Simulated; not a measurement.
**KRhF6: parallel and opposed starts**

A self-consistent run ends on one state, which hangs on the start. Several orders of KRhF6 are therefore started and their energies compared.

Method: LDA with U = 2 eV on Rh d; plane-wave spin-polarised DFT, collinear, default PAW files, self-consistent single point.

**1. Starting point**

The structure is trigonal, space group R-3 (No. 148). Conventional cell: a = 7.391 Å, b = 7.391 Å, c = 7.168 Å, α = 90.00°, β = 90.00°, γ = 120.00°. Nearest to K lie 12 F at 2.81 to 2.92 Å. Nearest to Rh lie 6 F at 1.87 Å. Nearest to F lie 1 Rh at 1.87 Å and 2 K at 2.81 to 2.92 Å. Farther neighbours and most contacts between anions are not listed.

**2. Run 1 (ferro +)**

The first start has every moment pointing the same way.

File input.yaml:

```yaml
crystal:
  lattice:
    - [3.6957017136, 2.1337143792, 2.3893813059]
    - [-3.6957017136, 2.1337143792, 2.3893813059]
    - [0.0, -4.2674287584, 2.3893813059]
  atoms:
    - { symbol: K, position: [0.5, 0.5, 0.5] }
    - { symbol: Rh, position: [0.0, 0.0, 0.0], spin: 1.0 }
    - { symbol: F, position: [0.31686024, 0.21838283, 0.92108074] }
    - { symbol: F, position: [0.21838283, 0.92108074, 0.31686024] }
    - { symbol: F, position: [0.92108074, 0.31686024, 0.21838283] }
    - { symbol: F, position: [0.68313976, 0.78161717, 0.07891926] }
    - { symbol: F, position: [0.78161717, 0.07891926, 0.68313976] }
    - { symbol: F, position: [0.07891926, 0.68313976, 0.78161717] }
magnetization:
  spin_polarized: true
kpoints:
  mp_grid: { grid: [6, 6, 6] }
hamiltonian:
  xc: lda
  hubbard:
    sites: [{ species: Rh, l: d, u_eff: 2.0 }]
    projectors: ortho-atomic
scf:
  occupations: { method: fermi_dirac, width: 0.1 }
checkpoint:
  write: ground.run
  compress: false
  write_wavefunctions: false
  write_every: 100000
```

Run with:

```console
> dft run input.yaml --threads 4 --pin off --max-ram 8192MiB --backend cpu --events-out ev --progress --plain --runs-dir out
```

Numbers of over 12 decimals in the logs are rounded to 6 here.

Output:

```text
Engine: dft, x86_64-unknown-linux-gnu
Pseudopotentials: kind: paw
Pseudopotential: K, paw, valence charge 9, recommended cutoff 420 eV (normal), K.paw
Pseudopotential: Rh, paw, valence charge 17, recommended cutoff 420 eV (normal), Rh.paw
Pseudopotential: F, paw, valence charge 7, recommended cutoff 420 eV (normal), F.paw
Functional definition: SPW92
  exchange = slater_x
  correlation = pw_c
Crystal: 8 atoms, lattice volume = 113.050 Å³
Basis set: ecut = 420 eV, 2203 PW (Γ)
Bands: 43, of which v1, the nominal top of the filled ones, is band 34 counted from 1 (33 counted from 0)
Symmetry: 6 space group operations
Space group: R-3 (ITA 148), of the structure as read, at distance tolerance 4.8e-5 Å
Magnetic group: BNS 148.17 (UNI 1247), of the structure as read, at distance tolerance 4.8e-5 Å
k-points: 40 of 216
Non-local potential: K, projectors of the file, l = 0: 3, l = 1: 2, l = 2: 2
Non-local potential: Rh, projectors of the file, l = 0: 3, l = 1: 2, l = 2: 2, l = 3: 1
Non-local potential: F, projectors of the file, l = 0: 2, l = 1: 2, l = 2: 1
PAW form: soft (Blöchl's): semilocal exchange-correlation on the pseudo side does not see the compensation charge
PAW frozen core: K, regenerated for the run's functional, and the local potential with it (the file was generated under x = pbe(κ = 0.804, μ = 0.219515), c = pbe(β = 0.066725))
PAW frozen core: Rh, regenerated for the run's functional, and the local potential with it (the file was generated under x = pbe(κ = 0.804, μ = 0.219515), c = pbe(β = 0.066725))
PAW frozen core: F, regenerated for the run's functional, and the local potential with it (the file was generated under x = pbe(κ = 0.804, μ = 0.219515), c = pbe(β = 0.066725))
PAW one-centre angular grid: K, 110 points (default); XC on 64 Gauss nodes
PAW one-centre angular grid: Rh, 590 points (default); XC on 64 Gauss nodes
PAW one-centre angular grid: F, 110 points (default); XC on 64 Gauss nodes
Initial density: superposition of atomic densities (chi_scale 0.1, normalization cell, long waves kept (reshape's long-wave potential 0.01 eV rms))
Starting moments: Σ|m| = 1 μB on 1 of 8 sites
Initial wavefunctions: pseudopotential atomic-orbital guess
Functional: x = slater, c = lda
SCF iter   1: F=—  HF=-12537.197680 eV  |F-HF|=—  |Δ(HF+E_count)|=         —  Δρ=6.84e-2 (↑5.72e-2 ↓6.84e-2)  dr2=1.30e1  dr2_m=2.18e-1  M=1.354 μB ∫|m|=1.385 μB  β_m=0.30  ethr=3.10e-3  ⟨swp⟩=6.2  Hψ=13777  notcnv=0  defer=8
preconditioner: auto → Kerker (q_TF=auto, 2.507 Å⁻¹)  [metal: Δε(μ)=0.006 eV  Ē_g=13.460 eV  σ=0.100 eV  W_gap=0.01  n_scr=24 (ndim 8)  ℏωp=26.6 eV  f_vac=0.057  D(μ)=6.80/eV (n_scr^D=74)]
spin=Collinear: Kerker preconditioning applied to the charge; magnetization (m = ρ↑ − ρ↓) channel mixes plain (no charge-response kernel on spin).
SCF iter   2: F=—  HF=-12535.077825 eV  |F-HF|=—  |Δ(HF+E_count)|=    2.12e0  Δρ=3.52e-2 (↑3.52e-2 ↓2.95e-2)  dr2=3.60e0  dr2_m=2.47e-1  M=1.876 μB ∫|m|=1.898 μB  β_m=1.00  ethr=3.10e-3  ⟨swp⟩=3.9  Hψ=7577  notcnv=0  defer=140
SCF iter   3: F=—  HF=-12534.707018 eV  |F-HF|=—  |Δ(HF+E_count)|=   3.71e-1  Δρ=1.98e-2 (↑1.98e-2 ↓1.96e-2)  dr2=2.37e0  dr2_m=1.52e-2  M=1.989 μB ∫|m|=2.022 μB  β_m=1.00  ethr=3.10e-3  ⟨swp⟩=2.6  Hψ=4649  notcnv=0  defer=166
SCF iter   4: F=—  HF=-12533.861062 eV  |F-HF|=—  |Δ(HF+E_count)|=   8.46e-1  Δρ=1.19e-2 (↑9.56e-3 ↓1.19e-2)  dr2=5.15e-1  dr2_m=1.26e-2  M=1.992 μB ∫|m|=2.025 μB  β_m=0.30  ethr=3.10e-3  ⟨swp⟩=4.5  Hψ=9598  notcnv=0  defer=201
SCF iter   5: F=—  HF=-12533.829479 eV  |F-HF|=—  |Δ(HF+E_count)|=   3.16e-2  Δρ=7.00e-3 (↑7.00e-3 ↓6.40e-3)  dr2=2.96e-1  dr2_m=1.22e-3  M=1.996 μB ∫|m|=2.030 μB  β_m=1.00  ethr=7.57e-4  ⟨swp⟩=3.0  Hψ=4098  notcnv=0  defer=188
SCF iter   6: F=—  HF=-12533.727642 eV  |F-HF|=—  |Δ(HF+E_count)|=   1.02e-1  Δρ=4.28e-3 (↑3.87e-3 ↓4.28e-3)  dr2=4.18e-2  dr2_m=8.61e-4  M=1.996 μB ∫|m|=2.030 μB  β_m=0.30  ethr=4.35e-4  ⟨swp⟩=4.2  Hψ=6263  notcnv=0  defer=189
SCF iter   7: F=—  HF=-12533.744184 eV  |F-HF|=—  |Δ(HF+E_count)|=   1.65e-2  Δρ=2.70e-3 (↑2.15e-3 ↓2.70e-3)  dr2=1.43e-2  dr2_m=1.01e-3  M=1.996 μB ∫|m|=2.030 μB  β_m=0.30  ethr=6.15e-5  ⟨swp⟩=1.4  Hψ=3816  notcnv=0  defer=185
Mixer restart at iter 7: flushing history
spin-set hold released at iteration 7 (site moments contracting): the magnetisation degrees of freedom join the quasi-Newton model from the next iteration; the mixer history was flushed
SCF iter   8: F=—  HF=-12533.752768 eV  |F-HF|=—  |Δ(HF+E_count)|=   8.58e-3  Δρ=2.44e-3 (↑1.66e-3 ↓2.44e-3)  dr2=1.04e-2  dr2_m=1.02e-3  M=1.996 μB ∫|m|=2.030 μB  β_m=0.65  ethr=2.11e-5  ⟨swp⟩=1.0  Hψ=3276  notcnv=0  defer=185
SCF iter   9: F=—  HF=-12533.763236 eV  |F-HF|=—  |Δ(HF+E_count)|=   1.05e-2  Δρ=1.44e-3 (↑4.72e-4 ↓1.44e-3)  dr2=2.16e-3  dr2_m=6.18e-4  M=1.997 μB ∫|m|=2.030 μB  β_m=0.82  ethr=1.53e-5  ⟨swp⟩=2.1  Hψ=5646  notcnv=0  defer=185
[...]
SCF 1 converged in 17 iterations: F = -12533.763392 eV  dr2 = 5.76e-9
  greatest PAW one-centre occupation: 1.000 electrons in one spin orbital (limit 2), on the Rh atom at site 1 (counted from 0), in its partial waves of l = 0
Symmetry: 2 space group operations
k-points: 112 of 216
Initial density: read from a saved state, or passed on in memory by an earlier SCF of this step, an earlier step, the calling program or the single point that the run made first
Starting moments: Σ|m| = 1 μB on 1 of 8 sites; this step starts from the density that it was given
[...]
preconditioner: auto → Kerker (q_TF=auto, 2.507 Å⁻¹)  [metal: Δε(μ)=0.001 eV  Ē_g=16.073 eV  σ=0.100 eV  W_gap=0.00  n_scr=24 (ndim 8)  ℏωp=27.1 eV  f_vac=0.126  D(μ)=4.15/eV (n_scr^D=24)]
spin=Collinear: Kerker preconditioning applied to the charge; magnetization (m = ρ↑ − ρ↓) channel mixes plain (no charge-response kernel on spin).
[...]
SCF iter   3: F=—  HF=-12533.762878 eV  |F-HF|=—  |Δ(HF+E_count)|=   3.52e-3  Δρ=1.60e-3 (↑5.46e-4 ↓1.60e-3)  dr2=2.51e-3  dr2_m=5.20e-4  M=1.996 μB ∫|m|=2.030 μB  ethr=1.47e-6  ⟨swp⟩=1.0  Hψ=27985  notcnv=0
SCF iter   4: F=—  HF=-12533.763396 eV  |F-HF|=—  |Δ(HF+E_count)|=   5.18e-4  Δρ=1.78e-4 (↑6.98e-5 ↓1.78e-4)  dr2=3.75e-5  dr2_m=4.91e-6  M=1.996 μB ∫|m|=2.030 μB  ethr=1.47e-6  ⟨swp⟩=1.0  Hψ=21994  notcnv=0
SCF iter   5: F=—  HF=-12533.763392 eV  |F-HF|=—  |Δ(HF+E_count)|=   4.04e-6  Δρ=8.68e-6 (↑6.16e-6 ↓8.68e-6)  dr2=1.32e-7  dr2_m=9.51e-9  M=1.996 μB ∫|m|=2.030 μB  ethr=5.52e-8  ⟨swp⟩=1.0  Hψ=20176  notcnv=0
SCF iter   6: F=-12533.763392 eV  HF=-12533.763392 eV  |F-HF|=4.33e-9  |Δ(HF+E_count)|=   7.48e-9  Δρ=1.62e-6 (↑1.62e-6 ↓1.51e-6)  dr2=4.97e-9  dr2_m=9.11e-11  M=1.996 μB ∫|m|=2.030 μB  ethr=1.47e-10  ⟨swp⟩=1.0  Hψ=27601  notcnv=0
SCF iter   7: F=-12533.763392 eV  HF=-12533.763392 eV  |F-HF|=4.27e-9  |Δ(HF+E_count)|=  9.09e-12  Δρ=1.61e-6 (↑1.61e-6 ↓1.50e-6)  dr2=4.90e-9  dr2_m=9.07e-11  M=1.996 μB ∫|m|=2.030 μB  ethr=7.31e-12  ⟨swp⟩=1.0  Hψ=33479  notcnv=0
SCF 2 converged in 7 iterations: F = -12533.763392 eV  dr2 = 4.90e-9
an SCF from another whole filling of 1 corrected shell (2 electrons), with 4 of the crystal's symmetry operations given up (112 k-points in place of 40), reached no lower state that the run goes on to. This is no proof of a minimum. Whole fillings of corrected shells: 1 of 1 tried, 0 with no close
Initial wavefunctions: those read from a saved state, or passed on in memory by an earlier step or the calling program
iter 1 solved again at ethr=8.47e-12 eV; its pass at ethr=1.47e-6 eV (dr2=5.76e-9 eV) is discarded
SCF iter   1: F=—  HF=-12533.763392 eV  |F-HF|=—  |Δ(HF+E_count)|=         —  Δρ=1.88e-6 (↑1.06e-6 ↓1.88e-6)  dr2=5.76e-9  dr2_m=6.58e-10  M=1.996 μB ∫|m|=2.030 μB  ethr=8.47e-12  ⟨swp⟩=1.0  Hψ=43281  notcnv=0
preconditioner: auto → Kerker (q_TF=auto, 2.507 Å⁻¹)  [metal: Δε(μ)=0.008 eV  Ē_g=16.012 eV  σ=0.100 eV  W_gap=0.02  n_scr=24 (ndim 8)  ℏωp=27.1 eV  f_vac=0.126  D(μ)=4.28/eV (n_scr^D=24)]
spin=Collinear: Kerker preconditioning applied to the charge; magnetization (m = ρ↑ − ρ↓) channel mixes plain (no charge-response kernel on spin).
SCF iter   2: F=—  HF=-12533.763468 eV  |F-HF|=—  |Δ(HF+E_count)|=   7.61e-5  Δρ=4.89e-4 (↑2.13e-4 ↓4.89e-4)  dr2=5.21e-4  dr2_m=2.97e-5  M=1.996 μB ∫|m|=2.030 μB  ethr=1.47e-6  ⟨swp⟩=1.0  Hψ=27659  notcnv=0
SCF iter   3: F=—  HF=-12533.763392 eV  |F-HF|=—  |Δ(HF+E_count)|=   7.66e-5  Δρ=4.30e-5 (↑1.39e-5 ↓4.30e-5)  dr2=1.35e-6  dr2_m=5.45e-7  M=1.996 μB ∫|m|=2.030 μB  ethr=8.82e-7  ⟨swp⟩=1.0  Hψ=20160  notcnv=0
SCF iter   4: F=-12533.763392 eV  HF=-12533.763392 eV  |F-HF|=3.53e-9  |Δ(HF+E_count)|=   4.47e-7  Δρ=1.51e-6 (↑1.03e-6 ↓1.51e-6)  dr2=4.05e-9  dr2_m=3.43e-10  M=1.996 μB ∫|m|=2.030 μB  ethr=1.47e-10  ⟨swp⟩=1.0  Hψ=20160  notcnv=0
an SCF along what the orbitals of the run's state read of its open shells (or to have them read: on a GPU, or by another smearing), with 4 of the crystal's symmetry operations given up (112 k-points in place of 40), reached no lower state that the run goes on to. This is no proof of a minimum
SCF converged after 17 iterations
Magnetization: 1.9962 μB (34.9981 up, 33.0019 down)
Absolute magnetization: 2.0307 μB (∫|ρ↑−ρ↓|, with the PAW one-centre terms)
Spin contamination: 0.0027 ħ² per cell (⟨S²⟩ above its minimum at these occupations)
Per-site moments (μB) at R_I (Å): [(0.00112515, 1.160847), (0.891702, 0.772625), (0.128335, 0.772625), (0.128335, 0.772625), (0.128335, 0.772625), (0.128335, 0.772625), (0.128335, 0.772625), (0.128335, 0.772625)]
Free energy (F): -12533.763392 eV
Harris-Foulkes:  -12533.763392 eV  (|F-HF|=1.69e-9)
Internal energy: -12533.629441 eV  (E = F + TS)
E sigma→0 (E₀):  -12533.696417 eV
Entropy (-TS):   -0.133951 eV (-16.744 meV/atom)
Fermi energy:    2.561137 eV
--- Per-component energies (eV) ---
  E_band       = -777.832568
  E_kinetic    = 2040.355890
  E_local      = -7481.054783  (includes V_loc(G=0)·N_el)
  E_nonlocal   = 824.620056
  E_hartree    = 2788.561718
  E_xc         = -814.190143
  E_vxc        = -1037.799875  (∫ρ·V_xc dr)
  E_hubbard    = 1.651980  (on-site DFT+U / exact-exchange correction)
  E_vhub       = -3.497180  (the Hubbard potential's part of the band-sum identity)
  E_paw        = -5325.289464  (= ΣΔE_a)
  E_vpaw       = -697.591806  (= ΣTr[D̂ρ^β])
  E_aug_tail   = 0.011922  (compensation charges beyond the density's cutoff)
  E_ewald      = -4569.856109
  E_core_change = 1.559492  (= ΣΔE_core)
  E_smearing   = -0.133951  (= −TS)
  E_closure    = 0.000000  (closes the sum)
  Σ components = -12533.763392   (vs F -12533.763392, Δ=0.00e0)
Occupation matrices written to <dir>
```

It took 1.8 min on 4 threads of Intel Xeon Platinum 8488C (Sapphire Rapids), shared host; peak memory 2.8 GiB.

In the SCF lines HF is the Harris–Foulkes energy and dr2 the Hartree energy of the density residual, in eV; the loop may stop once dr2 is under the threshold and the program's other checks hold. Hψ counts applications of the Hamiltonian.

Site moment by atom:

| atom | site moment (μB) |
| --- | --- |
| K1 | 0.001 |
| Rh2 | 0.892 |
| F3 | 0.128 |
| F4 | 0.128 |
| F5 | 0.128 |
| F6 | 0.128 |
| F7 | 0.128 |
| F8 | 0.128 |

The run ends ferromagnetic, with moments up to 0.892 μB.

**3. Order 2, typed as antiferro q=(1/2,1/2,1/2) +−**

Wavevectors q are in fractions of the reciprocal vectors of the first cell as typed.

Opposed moments come next; the k mesh has the same density, so that energies compare.

To compare like with like, the orbital state of the lowest run so far is carried over.

The cell is doubled to 16 atoms to hold this order.

File input.yaml:

```yaml
crystal:
  lattice:
    - [7.3914034272, 4.2674287584, 4.7787626118]
    - [0.0, 4.2674287584, 4.7787626118]
    - [3.6957017136, -2.1337143792, 4.7787626118]
  atoms:
    - { symbol: K, position: [0.75, 0.5, 0.5] }
    - { symbol: K, position: [0.25, 0.5, 0.5] }
    - { symbol: Rh, position: [0.0, 0.0, 0.0], spin: 1.0 }
    - { symbol: Rh, position: [0.5, 0.0, 0.0], spin: -1.0 }
    - { symbol: F, position: [0.588698335, 0.21838283, 0.92108074] }
    - { symbol: F, position: [0.088698335, 0.21838283, 0.92108074] }
    - { symbol: F, position: [0.490220925, 0.92108074, 0.31686024] }
    - { symbol: F, position: [0.990220925, 0.92108074, 0.31686024] }
    - { symbol: F, position: [0.192918835, 0.31686024, 0.21838283] }
    - { symbol: F, position: [0.692918835, 0.31686024, 0.21838283] }
    - { symbol: F, position: [0.911301665, 0.78161717, 0.07891926] }
    - { symbol: F, position: [0.411301665, 0.78161717, 0.07891926] }
    - { symbol: F, position: [0.009779075, 0.07891926, 0.68313976] }
    - { symbol: F, position: [0.509779075, 0.07891926, 0.68313976] }
    - { symbol: F, position: [0.307081165, 0.68313976, 0.78161717] }
    - { symbol: F, position: [0.807081165, 0.68313976, 0.78161717] }
magnetization:
  spin_polarized: true
kpoints:
  mp_grid: { grid: [3, 6, 6] }
hamiltonian:
  xc: lda
  hubbard:
    occupation_matrices:
      a1_more:
        matrix:
          - [0.9905, 0.0, 0.0, 0.0, 0.0]
          - [0.0, 0.64, 0.0, -0.1563, -0.1794]
          - [0.0, 0.0, 0.64, -0.1794, 0.1563]
          - [0.0, -0.1563, -0.1794, 0.8268, 0.0]
          - [0.0, -0.1794, 0.1563, 0.0, 0.8268]
      a1_less:
        matrix:
          - [0.8382, 0.0, 0.0, 0.0, 0.0]
          - [0.0, 0.4848, 0.0, -0.0368, -0.0374]
          - [0.0, 0.0, 0.4848, -0.0374, 0.0368]
          - [0.0, -0.0368, -0.0374, 0.5347, 0.0]
          - [0.0, -0.0374, 0.0368, 0.0, 0.5347]
    sites:
      - { site: 2, l: d, u_eff: 2.0, starting_ns: [{ spin: up, occupation_matrix: a1_more }, { spin: down, occupation_matrix: a1_less }] }
      - { site: 3, l: d, u_eff: 2.0, starting_ns: [{ spin: up, occupation_matrix: a1_less }, { spin: down, occupation_matrix: a1_more }] }
    projectors: ortho-atomic
scf:
  occupations: { method: fermi_dirac, width: 0.1 }
  lower_state_search: "off"
checkpoint:
  write: ground.run
  compress: false
  write_wavefunctions: false
  write_every: 100000
output:
  write_density: true
  write_potential: true
  elf: true
  volumetric_format: npy
```

Output:

```text
[...]
Crystal: 16 atoms, lattice volume = 226.100 Å³
Basis set: ecut = 420 eV, 4431 PW (Γ)
Bands: 85, of which v1, the nominal top of the filled ones, is band 68 counted from 1 (67 counted from 0)
Symmetry: 6 space group operations
[...]
k-points: 20 of 108
[...]
Starting moments: Σ|m| = 2 μB on 2 of 16 sites
Starting magnetic order: antiferromagnet; a translation exchanges its spin sublattices: spin-degenerate at every k-point
[...]
SCF iter   1: F=—  HF=-25075.011695 eV  |F-HF|=—  |Δ(HF+E_count)|=         —  Δρ=6.15e-2 (↑6.15e-2 ↓6.15e-2)  dr2=2.27e1  dr2_m=6.26e-1  M=0.000 μB ∫|m|=3.025 μB  β_m=0.30  ethr=3.10e-3  ⟨swp⟩=6.5  Hψ=6693  notcnv=0  defer=35
[...]
spin=Collinear: Resta preconditioning applied to the charge; magnetization (m = ρ↑ − ρ↓) channel mixes plain (no charge-response kernel on spin).
SCF iter   2: F=—  HF=-25070.456291 eV  |F-HF|=—  |Δ(HF+E_count)|=    4.56e0  Δρ=3.39e-2 (↑3.39e-2 ↓3.39e-2)  dr2=6.95e0  dr2_m=6.53e-1  M=0.000 μB ∫|m|=3.756 μB  β_m=1.00  ethr=3.10e-3  ⟨swp⟩=2.2  Hψ=3018  notcnv=0  defer=220
[...]
SCF iter  15: F=-25067.523081 eV  HF=-25067.523081 eV  |F-HF|=3.66e-9  |Δ(HF+E_count)|=   7.51e-9  Δρ=1.11e-6 (↑1.11e-6 ↓1.11e-6)  dr2=5.27e-9  dr2_m=1.12e-9  M=0.000 μB ∫|m|=3.886 μB  ethr=8.73e-12  ⟨swp⟩=1.0  Hψ=4629  notcnv=0
SCF 1 converged in 15 iterations: F = -25067.523081 eV  dr2 = 5.27e-9
[...]
SCF converged after 15 iterations
Magnetization: 0.0000 μB (68.0000 up, 68.0000 down)
Absolute magnetization: 3.8884 μB (∫|ρ↑−ρ↓|, with the PAW one-centre terms)
[...]
Per-site moments (μB) at R_I (Å): [(2.4978195484526475e-17, 1.160847), (-1.401518910827942e-17, 1.160847), (0.883504, 0.772625), (-0.883504, 0.772625), (-0.115649, 0.772625), (0.115649, 0.772625), (-0.115649, 0.772625), (0.115649, 0.772625), (-0.115649, 0.772625), (0.115649, 0.772625), (0.115649, 0.772625), (-0.115649, 0.772625), (0.115649, 0.772625), (-0.115649, 0.772625), (0.115649, 0.772625), (-0.115649, 0.772625)]
Free energy (F): -25067.523081 eV
[...]
Internal energy: -25067.271073 eV  (E = F + TS)
E sigma→0 (E₀):  -25067.397077 eV
Entropy (-TS):   -0.252008 eV (-15.751 meV/atom)
Fermi energy:    2.563355 eV
[...]
--- Specified on-site occupations, and those of the state reported ---
  electrons in the specified blocks: 13.6026 specified, 13.5957 found
  site 3 (l=d) ↑: largest change of an orbital's occupation 0.0489; electrons 2.8772 specified, 2.8801 found; spectral distance 0.0591
  site 2 (l=d) ↓: largest change of an orbital's occupation 0.0489; electrons 2.8772 specified, 2.8801 found; spectral distance 0.0591
[...]
--- Band table (eV; the first three rows and the last of 40) ---
  k-point 0 ↑: bands = [... 64 lower, 1.6220, 1.6220, 1.8279, 2.4535, 2.7493, 2.7493, 5.3233, 5.3233, ... 13 higher]
  k-point 1 ↑: bands = [... 64 lower, 1.6339, 1.6612, 1.8451, 2.4525, 2.7473, 2.7628, 5.3326, 5.3721, ... 13 higher]
  k-point 2 ↑: bands = [... 64 lower, 1.6453, 1.6562, 1.8590, 2.4482, 2.7446, 2.7894, 5.3507, 5.4693, ... 13 higher]
  k-point 19 ↓: bands = [... 64 lower, 1.6574, 1.7219, 1.8935, 2.4360, 2.7446, 2.7905, 5.3704, 5.4163, ... 13 higher]
Occupation matrices written to <dir>
```

Elapsed: 7 s, on 4 threads; peak memory 1.2 GiB; 26 s of CPU time.

Site moment by atom:

| atom | site moment (μB) |
| --- | --- |
| K1 | 0.000 |
| K2 | 0.000 |
| Rh3 | 0.884 |
| Rh4 | -0.884 |
| F5 | -0.116 |
| F6 | 0.116 |
| F7 | -0.116 |
| F8 | 0.116 |
| F9 | -0.116 |
| F10 | 0.116 |
| F11 | 0.116 |
| F12 | -0.116 |
| F13 | 0.116 |
| F14 | -0.116 |
| F15 | 0.116 |
| F16 | -0.116 |

The run ends antiferromagnetic, with moments up to 0.884 μB, 0.231 meV an atom above the first run in free energy.

[end of part 1 of 2]

[Logs and program files are shortened in this print: banners, set-up blocks, solver, clock and traceback lines can be left out without a mark of their own.]

[Logs are printed without paths, hosts, clocks, repeated set-up lines and the standing remarks that a program may print on its own settings, such as how far it seeks lower states.]

[Hosts, paths, dates, database ids (printed as entryN), source tags and the programs' standing remarks are cut or masked in the printed files.]

[Where a cell is said to come from a database of computed structures, the database is the Materials Project.]
